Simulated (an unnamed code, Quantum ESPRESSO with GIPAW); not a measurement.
## 27Al and 35Cl NMR of AlCl3, calculated

Aim: the magnetic shielding tensor of every site in AlCl3 and the field gradients at its nuclei.

Main program and level: Quantum ESPRESSO with GIPAW 8.0dev (patched build); DFT, PBEsol, plane-wave PAW (pslibrary 1.0.0 recipes), scalar-relativistic, GIPAW; a patched development version of the program.

## (1) The structure

It takes space group C2/m (No. 12, monoclinic). Conventional cell: a = 5.914 Å, b = 10.234 Å, c = 6.148 Å, α = 90.00°, β = 108.25°, γ = 90.00°. Nearest to Cl lie 2 Al at 2.32 Å. Cl has 2 Al at 2.32 Å nearest. Nearest to Al lie 6 Cl at 2.32 Å. Farther neighbours and most contacts between anions are not listed.

The cell is an entry of the Crystallography Open Database.

This structure had its atoms relaxed beforehand (DFT, PBEsol, plane-wave PAW (pslibrary 1.0.0 recipes), Quantum ESPRESSO with GIPAW), starting from the database entry, since shieldings follow bond lengths closely.

## (2) Self-consistent run

GIPAW is a response on top of the ground state, so the wavefunctions come first. Their errors pass straight into the induced current, hence the tight threshold. No empty states are asked for: the response is solved without them. The mesh has a spacing of 0.43 Å⁻¹ at most. The PAW files were made with ld1.x from the pslibrary 1.0.0 recipes, with GIPAW reconstruction switched on.

File scf.in:

```
&control
  calculation = 'scf'
  prefix = 'x'
  outdir = './tmp/'
  pseudo_dir = './'
/
&system
  ibrav = 0
  nat = 8
  ntyp = 2
  ecutwfc = 55
  ecutrho = 330
  nbnd = 24
/
&electrons
  conv_thr = 1.0d-10
  mixing_beta = 0.7
  electron_maxstep = 100
/
ATOMIC_SPECIES
  Cl 35.450 Cl.pbesol-n-kjpaw_psl.1.0.0-gipaw.UPF
  Al 26.982 Al.pbesol-n-kjpaw_psl.1.0.0-gipaw.UPF
CELL_PARAMETERS angstrom
  2.95700000 -5.11700000 0.00000000
  2.95700000 5.11700000 0.00000000
  -1.92533108 0.00000000 5.83875023
ATOMIC_POSITIONS crystal
  Cl 0.78414190 0.78414190 0.77209043
  Cl 0.21585810 0.21585810 0.22790957
  Cl 0.42646723 0.06951725 0.77384515
  Cl 0.93048275 0.57353277 0.22615485
  Cl 0.57353277 0.93048275 0.22615485
  Cl 0.06951725 0.42646723 0.77384515
  Al 0.16656727 0.83343273 0.00000000
  Al 0.83343273 0.16656727 0.00000000
K_POINTS automatic
  3 3 3 0 0 0
```

Run with:

```
mpirun -np 4 pw.x -nk 4 -in scf.in > scf.out
```

Log:

```text
using ibrav=0 with symmetry is DISCOURAGED, use correct ibrav instead

     bravais-lattice index     =            0
     lattice parameter (alat)  =      11.1682  a.u.
     unit-cell volume          =    1192.3760 (a.u.)^3
     number of atoms/cell      =            8
     number of atomic types    =            2
     number of electrons       =        48.00
     number of Kohn-Sham states=           24
     kinetic-energy cutoff     =      55.0000  Ry
     charge density cutoff     =     330.0000  Ry
     scf convergence threshold =      1.0E-10
     mixing beta               =       0.7000
     number of iterations used =            8  plain     mixing
     Exchange-correlation= SLA-PW-PSX-PSC
                           (   1   4  10   8   0   0   0)
[...]
Cl                7.00    35.45000     Cl( 1.00)
     Al                3.00    26.98200     Al( 1.00)

      4 Sym. Ops., with inversion, found
[...]
number of k points=    10
[...]
Dense  grid:   120683 G-vectors     FFT dimensions: (  72,  72,  72)

     Smooth grid:    65749 G-vectors     FFT dimensions: (  54,  54,  60)

     Check: negative core charge=   -0.000001

     Initial potential from superposition of free atoms

     starting charge      47.9956, renormalised to      48.0000
     Starting wfcs are   32 randomized atomic wfcs

     Self-consistent Calculation

     iteration #  1     ecut=    55.00 Ry     beta= 0.70
     Davidson diagonalization with overlap
     ethr =  1.00E-02,  avg # of iterations =  2.0

     Threshold (ethr) on eigenvalues was too large:
     Diagonalizing with lowered threshold

     Davidson diagonalization with overlap
     ethr =  3.59E-04,  avg # of iterations =  3.2

     total energy              =    -545.40782545 Ry
     estimated scf accuracy    <       0.15204135 Ry

     iteration #  2     ecut=    55.00 Ry     beta= 0.70
     Davidson diagonalization with overlap
     ethr =  3.17E-04,  avg # of iterations =  2.3

     total energy              =    -545.44517579 Ry
     estimated scf accuracy    <       0.02782012 Ry

     iteration #  3     ecut=    55.00 Ry     beta= 0.70
[...]
total energy              =    -545.45033349 Ry
     estimated scf accuracy    <       0.00138962 Ry

[...]
total energy              =    -545.45073431 Ry
[...]
iteration # 10     ecut=    55.00 Ry     beta= 0.70
     Davidson diagonalization with overlap
     ethr =  5.01E-12,  avg # of iterations =  4.2

     total energy              =    -545.45073431 Ry
     estimated scf accuracy    <          3.8E-10 Ry

     iteration # 11     ecut=    55.00 Ry     beta= 0.70
     Davidson diagonalization with overlap
     ethr =  7.96E-13,  avg # of iterations =  2.0

     End of self-consistent calculation
     [one-electron energies left out]

!    total energy              =    -545.45073431 Ry
     total all-electron energy =     -6500.044624 Ry
     estimated scf accuracy    <          3.4E-11 Ry

     The total energy is the sum of the following terms:
     one-electron contribution =     -25.59441377 Ry
     hartree contribution      =      36.34461425 Ry
     xc contribution           =     -69.73679788 Ry
     ewald contribution        =    -154.26956652 Ry
     one-center paw contrib.   =    -332.19457040 Ry

     convergence has been achieved in  11 iterations
[...]
JOB DONE.
```

The job ended after 37 s (4 MPI ranks of Arm Neoverse V1, shared host; peak memory 0.95 GiB).

It converged in 11 cycles to an estimated accuracy of 3e-11 Ry, on 10 irreducible k-points.

## (3) Magnetic response

The job finds the current that a weak uniform field induces (applied as a long wave, q_gipaw) and the field that this current makes at each nucleus. On atoms with p or d valence electrons much of the paramagnetic part arises close to the nucleus, where the PAW partial waves rebuild the true states. pawproj makes the reconstruction use the PAW data sets' own projectors.

File nmr.in:

```
&inputgipaw
  job = 'nmr'
  prefix = 'x'
  tmp_dir = './tmp/'
  restart_mode = 'from_scratch'
  verbosity = 'low'
  q_gipaw = 0.01
  spline_ps = .true.
  conv_threshold = 1.0d-11
  use_nmr_macroscopic_shape = .false.
  pawproj(1) = .true.
  pawproj(2) = .true.
/
```

Run with:

```
mpirun -np 4 gipaw.x -in nmr.in > nmr.out
```

Log:

```text
[banner, memory and clock lines left out]
[a note of our patched build left out]

     Parallelizing q-star over 1 images

     IMPORTANT: XC functional enforced from input :
     Exchange-correlation= PBESOL
                           (   1   4  10   8   0   0   0)
     Any further DFT definition will be discarded
     Please, verify this is what you really want

     Check: negative core charge=   -0.000001
[...]
alpha_pv=     29.5719 eV

     spline_ps is .false., expect some extrapolation errors

     q-space interpolation up to    66.00 Rydberg

     GIPAW job: nmr
     NMR macroscopic correction: no
[...]
Computing the magnetic susceptibility     isolve=0    ethr=  0.1000E-10
     Starting from scratch
     k-point #    1 of    10      pool #  1    cpu time:       1.4
[...]
End of magnetic susceptibility calculation

     f-sum rule (1st term):
           -51.8476         -0.0000         -0.0016
             0.0000        -51.8450          0.0000
            -0.0016          0.0000        -51.8247

     f-sum rule (2nd term):
            -0.8727          0.0000         -0.0000
             0.0000         -0.8726          0.0000
            -0.0000          0.0000         -0.8862

     f-sum rule (should be   -52.7005):
           -52.7203         -0.0000         -0.0016
             0.0000        -52.7176          0.0000
            -0.0016          0.0000        -52.7110

[... susceptibilities left out ...]
     Contributions to the NMR chemical shifts: -------------------------------

     Macroscopic shape contribution in ppm:                    0.00
             0.0000          0.0000          0.0000
             0.0000          0.0000          0.0000
             0.0000          0.0000          0.0000

     Core contribution in ppm:

     Atom  1  Cl  pos: (  0.533149 -0.000000  0.762788)  core sigma:        1049.87
     Atom  2  Cl  pos: (  0.141758 -0.000000  0.225164)  core sigma:        1049.87
     Atom  3  Cl  pos: ( -0.003939 -0.309057  0.764522)  core sigma:        1049.87
     Atom  4  Cl  pos: (  0.678847 -0.309057  0.223430)  core sigma:        1049.87
     Atom  5  Cl  pos: (  0.678847  0.309057  0.223430)  core sigma:        1049.87
     Atom  6  Cl  pos: ( -0.003939  0.309057  0.764522)  core sigma:        1049.87
     Atom  7  Al  pos: (  0.500342  0.577391  0.000000)  core sigma:         765.91
     Atom  8  Al  pos: (  0.500342 -0.577391  0.000000)  core sigma:         765.91

     Bare contribution in ppm:

     Atom  1  Cl  pos: (  0.533149 -0.000000  0.762788)  bare sigma:          47.00
[...]
Atom  2  Cl  pos: (  0.141758 -0.000000  0.225164)  bare sigma:          47.00
[...]
Atom  3  Cl  pos: ( -0.003939 -0.309057  0.764522)  bare sigma:          46.63
[...]
Atom  4  Cl  pos: (  0.678847 -0.309057  0.223430)  bare sigma:          46.63
[...]
Atom  5  Cl  pos: (  0.678847  0.309057  0.223430)  bare sigma:          46.63
[...]
Atom  6  Cl  pos: ( -0.003939  0.309057  0.764522)  bare sigma:          46.63
[...]
Atom  7  Al  pos: (  0.500342  0.577391  0.000000)  bare sigma:         -18.08
[...]
Atom  8  Al  pos: (  0.500342 -0.577391  0.000000)  bare sigma:         -18.08
[...]
Diamagnetic contribution in ppm:

     Atom  1  Cl  pos: (  0.533149 -0.000000  0.762788)  dia sigma:          -8.05
[...]
Atom  2  Cl  pos: (  0.141758 -0.000000  0.225164)  dia sigma:          -8.05
[...]
Atom  3  Cl  pos: ( -0.003939 -0.309057  0.764522)  dia sigma:          -8.05
[...]
Atom  4  Cl  pos: (  0.678847 -0.309057  0.223430)  dia sigma:          -8.05
[...]
Atom  5  Cl  pos: (  0.678847  0.309057  0.223430)  dia sigma:          -8.05
[...]
Atom  6  Cl  pos: ( -0.003939  0.309057  0.764522)  dia sigma:          -8.05
[...]
Atom  7  Al  pos: (  0.500342  0.577391  0.000000)  dia sigma:           1.92
[...]
Atom  8  Al  pos: (  0.500342 -0.577391  0.000000)  dia sigma:           1.92
[...]
Paramagnetic contribution in ppm:

     Atom  1  Cl  pos: (  0.533149 -0.000000  0.762788)  para sigma:        -656.54
[...]
Atom  2  Cl  pos: (  0.141758 -0.000000  0.225164)  para sigma:        -656.54
[...]
Atom  3  Cl  pos: ( -0.003939 -0.309057  0.764522)  para sigma:        -659.17
[...]
Atom  4  Cl  pos: (  0.678847 -0.309057  0.223430)  para sigma:        -659.17
[...]
Atom  5  Cl  pos: (  0.678847  0.309057  0.223430)  para sigma:        -659.17
[...]
Atom  6  Cl  pos: ( -0.003939  0.309057  0.764522)  para sigma:        -659.17
[...]
Atom  7  Al  pos: (  0.500342  0.577391  0.000000)  para sigma:        -224.53
[...]
Atom  8  Al  pos: (  0.500342 -0.577391  0.000000)  para sigma:        -224.53
[...]
Paramagnetic US occ-occ contribution in ppm:

     Atom  1  Cl  pos: (  0.533149 -0.000000  0.762788)  para_oo sigma:          -0.77
[...]
Atom  2  Cl  pos: (  0.141758 -0.000000  0.225164)  para_oo sigma:          -0.77
[...]
Atom  3  Cl  pos: ( -0.003939 -0.309057  0.764522)  para_oo sigma:          -0.77
[...]
Atom  4  Cl  pos: (  0.678847 -0.309057  0.223430)  para_oo sigma:          -0.77
[...]
Atom  5  Cl  pos: (  0.678847  0.309057  0.223430)  para_oo sigma:          -0.77
[...]
Atom  6  Cl  pos: ( -0.003939  0.309057  0.764522)  para_oo sigma:          -0.77
[...]
Atom  7  Al  pos: (  0.500342  0.577391  0.000000)  para_oo sigma:          -0.74
[...]
Atom  8  Al  pos: (  0.500342 -0.577391  0.000000)  para_oo sigma:          -0.74
[...]
Paramagnetic US L_R Q_R contribution in ppm:

     Atom  1  Cl  pos: (  0.533149 -0.000000  0.762788)  para_lq sigma:         160.67
[...]
Atom  2  Cl  pos: (  0.141758 -0.000000  0.225164)  para_lq sigma:         160.67
[...]
Atom  3  Cl  pos: ( -0.003939 -0.309057  0.764522)  para_lq sigma:         160.63
[...]
Atom  4  Cl  pos: (  0.678847 -0.309057  0.223430)  para_lq sigma:         160.63
[...]
Atom  5  Cl  pos: (  0.678847  0.309057  0.223430)  para_lq sigma:         160.63
[...]
Atom  6  Cl  pos: ( -0.003939  0.309057  0.764522)  para_lq sigma:         160.63
[...]
Atom  7  Al  pos: (  0.500342  0.577391  0.000000)  para_lq sigma:           7.93
[...]
Atom  8  Al  pos: (  0.500342 -0.577391  0.000000)  para_lq sigma:           7.93
[...]
Total NMR chemical shifts in ppm: ---------------------------------------
     (adopting the Simpson convention for anisotropy and asymmetry)-----------

     Atom  1  Cl  pos: (  0.533149 -0.000000  0.762788)  Total sigma:         592.17
           508.0086         -0.0000         84.7226
            -0.0000        705.3649         -0.0000
            90.5556          0.0000        563.1474

     Cl      1    anisotropy:   -222.70    eta:    0.5248
[...]
Atom  2  Cl  pos: (  0.141758 -0.000000  0.225164)  Total sigma:         592.17
[... its tensor is left out ...]
     Atom  3  Cl  pos: ( -0.003939 -0.309057  0.764522)  Total sigma:         589.14
           650.5082        -85.1925        -43.3157
           -84.6396        555.5002        -75.8838
           -46.6483        -80.5875        561.4055

     Cl      3    anisotropy:   -225.04    eta:    0.4820
[...]
Atom  4  Cl  pos: (  0.678847 -0.309057  0.223430)  Total sigma:         589.14
[... its tensor is left out ...]
     Atom  5  Cl  pos: (  0.678847  0.309057  0.223430)  Total sigma:         589.14
[... its tensor is left out ...]
     Atom  6  Cl  pos: ( -0.003939  0.309057  0.764522)  Total sigma:         589.14
[... its tensor is left out ...]
     Atom  7  Al  pos: (  0.500342  0.577391  0.000000)  Total sigma:         532.41
           535.6071         -0.0000          0.0003
            -0.0000        535.5918          0.0000
             0.1171          0.0000        526.0243

     Al      7    anisotropy:     -9.58    eta:    0.0025
[...]
Atom  8  Al  pos: (  0.500342 -0.577391  0.000000)  Total sigma:         532.41
[... its tensor is left out ...]
```

It took 6.1 min on 4 MPI ranks; peak memory 0.56 GiB; 24 min of CPU time.

The f-sum rule is met to 0.020 of 52.7 (0.04 %). Converged shieldings require that this miss be small, but a small miss does not prove them.

From the symmetric part of each tensor, with principal values σ11 ≤ σ22 ≤ σ33: σ_iso is their mean, the span is σ33 − σ11 and the skew 3(σ_iso − σ22)/span. (gipaw.x prints an anisotropy in another convention.)

```
 site  atom no.  atoms in cell  σ_iso (ppm)  span (ppm)   skew
Cl(1)         1              2        592.2       261.7  -0.40
Cl(2)         3              4        589.1       261.2  -0.45
   Al         7              2        532.4         9.6  -1.00
```

The macroscopic shape term is switched off. For a spherical sample the valence susceptibility of this run would add about 10 ppm to every site, a rough estimate, since the susceptibility converges slowly and lacks part of the PAW terms. Differences within the crystal don't depend on it, but shieldings of different compounds can't be compared to better than a few ppm without it.

In this run the largest span is that of Cl(1) (site symmetry m), with principal values 443.7, 627.5 and 705.4 ppm.

How the isotropic values are made up (ppm). The core part is that of the free atom's core; bare is the current of the smooth valence states; the last two are what the PAW spheres add to the diamagnetic and the paramagnetic current:

```
 site    core   bare  reconstruction, dia  reconstruction, para
Cl(1)  1049.9   47.0                 -8.1                -496.6
Cl(2)  1049.9   46.6                 -8.1                -499.3
   Al   765.9  -18.1                  1.9                -217.3
```

(Part 1 of 2 ends here.)

[Banner, clock, file and message-heading lines were taken out of the pw.x and gipaw.x logs.]

[Logs are printed without paths, hosts, clocks, repeated set-up lines and the standing remarks that a program may print on its own settings, such as how far it seeks lower states.]

[Hosts, paths, dates, database ids (printed as entryN), source tags and the programs' standing remarks are cut or masked in the printed files.]

[Where no reference line passes its bar on scatter, no shift is given, so a measured shift of this compound may stand uncompared.]
